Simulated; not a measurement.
A series of runs on SnSe2 (P-3m1).

```cif
data_structure
_symmetry_space_group_name_H-M 'P 1'
_symmetry_Int_Tables_number 1
_cell_length_a 3.8110
_cell_length_b 3.8110
_cell_length_c 6.1360
_cell_angle_alpha 90.000
_cell_angle_beta 90.000
_cell_angle_gamma 120.000
_cell_volume 77.18
loop_
_atom_site_label
_atom_site_type_symbol
_atom_site_fract_x
_atom_site_fract_y
_atom_site_fract_z
_atom_site_occupancy
Sn1 Sn 0.00000 0.00000 0.00000 1
Se2 Se 0.33333 0.66667 0.26144 1
Se3 Se 0.66667 0.33333 0.73856 1
```

Geometry: measured cell, ions relaxed with PBE. The runs that relaxed it are not among those shown.

Gaps on one mesh (6×6×4 mesh, 321 empty bands, screening to 150 eV, PAW set soft_1 files) as the start is changed. Program: an electronic-structure code.

```tsv
run	exact-exchange fraction	start gap (eV)	G0W0 gap (eV)
PBE	0	0.702	1.168
PBE with 40 % exact exchange	0.4	2.762	1.901
PBE with 50 % exact exchange	0.5	3.337	2.060
PBE with 60 % exact exchange	0.6	3.933	2.213
PBE with 75 % exact exchange	0.75	4.861	2.434
```

Question: Fit the last column against the exact-exchange fraction by a straight line and predict the withheld run, PBE with 35 % exact exchange (exact-exchange fraction = 0.35). How good is the prediction?

Least squares: the means are x = 0.45 and y = 1.955 eV; Σ(x − x̄)(y − ȳ) = 0.5445 and Σ(x − x̄)² = 0.32, so the slope is 1.702.

G0W0: 1.189 +1.7016 x eV, with an r.m.s. residual of 0.024 eV. It predicts 1.785 eV; the run gave 1.819 eV, a miss of +0.034 eV, 3 % of the range of the series. The prediction is good.

The start's gap rises by 5.50 eV per unit and the G0W0 gap by 1.70 eV, 31 % of it: G0W0 removes part of the dependence on its start, not all.

Limits: not at the basis limit; no spin-orbit coupling; coarse k mesh.

Measured cost of this study's runs, whether or not they are used above (G0W0, SnSe2, 3 atoms, k-mesh 6×6×4, cutoff 420 eV, 321 empty bands, screening cutoff 150 eV, contour deformation), all on 1 × NVIDIA H100 80GB HBM3 (shared by up to 6 runs) with 2 threads of AMD EPYC 7R13 (Zen 3), shared host:

| level | runs | wall time |
| --- | --- | --- |
| PBE | 1 | 56 s |
| PBE-type hybrid | 5 | 69 s to 2 min each |

[Paths, hosts, dates, memory and timing lines, banners, echoed tables and standing remarks are left out of the program output.]

[Logs are printed without paths, hosts, clocks, repeated set-up lines and the standing remarks that a program may print on its own settings, such as how far it seeks lower states.]

[Runs of the session that timed out or met a known fault of the program may be left out.]

[Cells called generated may have been cut or substituted from an entry of the Crystallography Open Database or the Materials Project.]

[Hosts, paths, dates, database ids (printed as entryN), source tags and the programs' standing remarks are cut or masked in the printed files.]
